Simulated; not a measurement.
**The (100) face of CsCl-type ScCd (slab Sc2Cd3): surface electronic structure**

Wanted: the bands by layer, the work function or ionisation potential, and valence spectra of the (100) face of CsCl-type ScCd (slab Sc2Cd3). Spin–orbit coupling is left out of the bands unless a step names it.

Method: DFT, PBEsol, plane-wave PAW, default files, scalar-relativistic.

### 1. Set-up

The cell holds 5 atoms: 3 Cd and 2 Sc. Its edges and angles: a = 3.526 Å, b = 3.526 Å, c = 21.053 Å, α = 90.0°, β = 90.0°, γ = 90.0°. It derives from ScCd. How the cell was made: not stoichiometric; both faces alike. Regions: L1, 1 atom (1 Cd); L2, 1 atom (1 Sc); L3, 1 atom (1 Cd); rest, 2 atoms (1 Sc and 1 Cd). Vacuum lies along c.

### 2. Relaxing the atoms

The cut or typed positions aren't at rest, and spectra shift with geometry, so the relaxation comes first. 1 atoms are held to stand for the bulk.

input.yaml

```yaml
crystal:
  lattice:
    - [3.52625559, 0.0, 0.0]
    - [0.0, 3.52625559, 0.0]
    - [0.0, 0.0, 21.05251118]
  atoms:
    - { symbol: Cd, position: [1.0, 1.0, 0.667498098] }
    - { symbol: Sc, position: [0.5, 0.5, 0.583749049] }
    - { symbol: Cd, position: [1.0, 1.0, 0.5] }
    - { symbol: Sc, position: [0.5, 0.5, 0.416250951] }
    - { symbol: Cd, position: [1.0, 1.0, 0.332501902] }
kpoints:
  mp_grid: { grid: [8, 8, 1] }
scf:
  occupations: { method: fermi_dirac, width: 0.05 }
  n_extra_bands: 8
hamiltonian:
  xc: pbesol
  pseudopotentials: { kind: paw }
output:
  forces: true
  write_potential: true
  volumetric_format: []
relax:
  f_tol: 0.03
  max_steps: 45
  constraints: [{ sites: [2] }]
```

On the command line:

```sh
$ dft run input.yaml --threads 4 --pin off --max-ram 8192MiB --backend cpu --events-out ev --progress --plain --runs-dir out
```

The runs that follow: layer-resolved bands, DOS and potential; density and potential on the grid; constant-energy maps. Settings of the main run: cutoff 420 eV, 10×10×1 k-mesh, Fermi-Dirac occupations, smearing width 0.05 eV, photon energies (21.2, 100, 150, 1486.7, 8047.8) eV, gaussian fwhm 0.6 eV, lorentzian fwhm at zero 0.1 eV, lorentzian slope 0.05 eV per eV, sample temperature 300 K, light unpolarised, analyser angle 90 deg from the beam (unpolarised) or the polarisation (linear), emission gaussian fwhm 0.3 eV, emission angle 45 deg from the normal, DOS method Gaussian, spectral half width 0.08 eV, supercell matrix ([1, 0, 0], [0, 1, 0], [0, 0, 1]), primitive lattice ([3.526256, 0.0, 0.0], [0.0, 3.526256, 0.0], [0.0, 0.0, 21.052511]) Å, paw.

Before running: what should come out for the work function and states held at the top?

The Fermi level of the (100) face of CsCl-type ScCd (slab Sc2Cd3) lies 4.14 eV below the vacuum. 1 level of weight over 0.3 between −3.0 and 2.1 eV at the labelled points keeps to the outer layers (over 36 % in the top region, under 6 % in the middle), as surface states do (in so thin a slab a quantum-well level with a node in the middle can look the same); it lies at -0.16 eV (M). At 21.2 eV the valence spectrum has its highest listed peaks within 10.8 eV at 0.3 eV (Sc 3d) and 8.4 eV (Cd 4d).

```
work function                                                                 : 4.14 eV
states held at the top                                                        : -0.16 eV at M (47 % on each face)
Cd 4d centre of the filled part above −10 eV, from the plotted curve, layer 1 : -8.37 eV
Cd 4d centre of the filled part above −10 eV, from the plotted curve, layer 3 : -8.44 eV
```

At 1486.7 eV the valence spectrum has its highest listed peak within 13 eV at 8.4 eV (Cd 4d). The shell named is the one with most of the intensity, cross sections included, not always the one with most states there. In the main run, from 1486.7 eV towards hard X-rays the Cd 5s share grows by 13 points, as its cross section falls more slowly with photon energy than those of the shells it gains on. The structure comes from a computed Materials Project entry, not from a measurement. Semilocal functionals put filled localised shells such as Cd 4d too near the top of the filled states. Small or evenly spaced maxima in the DOS and spectra can be ripples of the k-mesh or the slab's few quantum-well levels. Spin–orbit coupling is left out, which matters for the heavy atoms here. The slab's own atoms span 6.9 Å, so bulk bands appear as a few quantum-well levels, and states of the two faces can mix.

Measured cost of this study's runs, whether or not they are used above (PBEsol, Sc2Cd3, 5 atoms, cutoff 420 eV), all on 4 threads of Intel Xeon at 2.60GHz (Ice Lake), shared host:

| run | k-mesh | wall time |
| --- | --- | --- |
| relaxation of atoms | 8×8×1 | 5.6 s |
| SCF, states at listed k-points, fields at the nuclei and DOS | 10×10×1 | 8.6 s |
| SCF | 10×10×1 | 3.8 s |
| SCF and states at listed k-points | 10×10×1 | 11 s |

[Logs are printed without paths, hosts, clocks, repeated set-up lines and the standing remarks that a program may print on its own settings, such as how far it seeks lower states.]

[Hosts, paths, dates, database ids (printed as entryN), source tags and the programs' standing remarks are cut or masked in the printed files.]

[Maps of the electrostatic potential energy from the program leave out the sawtooth potential of an applied field or a dipole correction, so their vacuum need not be flat; work functions include it.]
